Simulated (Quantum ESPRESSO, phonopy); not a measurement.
# AgBr: zero-point energy against volume, fitted and tested on a withheld row

The database entry behind the starting cell differs from later determinations by our own check (about 0.6 % short of the room-temperature cell), so it need not match the best structure at ambient conditions.

System: AgBr, 1 Ag and 1 Br in the cell, space group Fm-3m. From the study “Grüneisen parameters and expansion of AgBr (Fm-3m)”.

Method: DFT PBE+D3(BJ), scalar-relativistic, plane waves, GBRV ultrasoft pseudopotentials (Quantum ESPRESSO 7.5). Settings shared by all rows: cutoff 40 Ry. The q-mesh is coarse, and the expansion can converge slowly with it. The printed pressures lie 0.65 GPa below −dE/dV of the same runs on average, in a series that spans 4.4 GPa: energy and stress disagree, as they do when the basis is incomplete, so the pressures are not converged.

Computed values, one withheld:

| volume (Å³/atom) | zero-point energy (meV/atom) |
| --- | --- |
| 22.771 | 15.365 |
| 23.236 | 14.545 |
| 23.701 | 13.880 |
| 24.166 | ? |
| 24.63 | 12.525 |
| 25.211 | 11.695 |

Choose a law, fit it, and give the withheld zero-point energy (volume = 24.166 Å³/atom).

**Law.** The zero-point energy is half the sum of ħω, so with a mean Grüneisen parameter its logarithm is a straight line in u = ln(V/24.166). In symbols, ln E_zp = c0 + c1 u, with zero-point energy in meV/atom.

**Fit.** Least squares on 5 rows: the means are -0.0113558 for u and 2.60532 for ln E_zp; the sums about the means are Sxx = 0.00696207 and Sxy = -0.0185084. So c1 = Sxy/Sxx = -2.65847 and c0 = 2.60532 − c1 × (-0.0113558) = 2.57513.

| volume (Å³/atom) | u | ln E_zp | computed | fit | computed − fit |
| --- | --- | --- | --- | --- | --- |
| 22.771 | -0.059459 | 2.7321 | 15.365 | 15.3820 | -0.0170 |
| 23.236 | -0.039244 | 2.6772 | 14.545 | 14.5772 | -0.0322 |
| 23.701 | -0.019429 | 2.6304 | 13.880 | 13.8292 | 0.0508 |
| 24.63 | 0.019019 | 2.5277 | 12.525 | 12.4855 | 0.0395 |
| 25.211 | 0.042334 | 2.4592 | 11.695 | 11.7351 | -0.0401 |

The slope gives a mean γ = −c1 = 2.66, weighted by frequency.

**Prediction.** At volume = 24.166 Å³/atom, u = 0, the fit gives ln E_zp = 2.5751, so the law predicts 13.1330 meV/atom. The computed value is 13.230 meV/atom, 0.0970 above the prediction (0.7 % of it). The row lies between fitted rows, so this is an interpolation.

Measured cost of this study's runs, whether or not they are used above (PBE+D3(BJ), AgBr, cutoff 40 Ry), on shared hosts:

| program | run | atoms | k-mesh | supercell | hardware | runs | wall time |
| --- | --- | --- | --- | --- | --- | --- | --- |
| Quantum ESPRESSO's pw.x | SCF | 2 | 6×6×6 | – | 8 MPI ranks of AMD EPYC 7B13 (Zen 3) | 1 | 3 s |
| Quantum ESPRESSO's pw.x | cell relaxation | 2 | 8×8×8 | – | 8 MPI ranks of AMD EPYC 7B13 (Zen 3) | 1 | 11 s |
| Quantum ESPRESSO's pw.x | SCF | 2 | 8×8×8 | – | 8 MPI ranks of AMD EPYC 7B13 (Zen 3) | 6 | 3.5 to 3.7 s each |
| Quantum ESPRESSO's ph.x | phonons by linear response | 2 | 8×8×8 | – | 8 MPI ranks of AMD EPYC 7B13 (Zen 3) | 6 | 49 to 51 s each |
| Quantum ESPRESSO's pw.x | SCF | 16 in the unit cell | 3×3×3 | 2×2×2 | 4 MPI ranks of AMD EPYC 7B13 (Zen 3) | 7 | 77 to 89 s each |
| Quantum ESPRESSO's d3hess.x | Hessian of the dispersion term | 2 | 8×8×8 | – | 1 thread of AMD EPYC 7B13 (Zen 3) | 5 | 2.1 to 2.2 s each |

Each time is that of one step. Some steps read the files of earlier runs, which need not all be listed here.

[Hosts, paths, dates, database ids (printed as entryN), source tags and the programs' standing remarks are cut or masked in the printed files.]

[A step with changed settings may run another functional than the one named; its input shows which.]
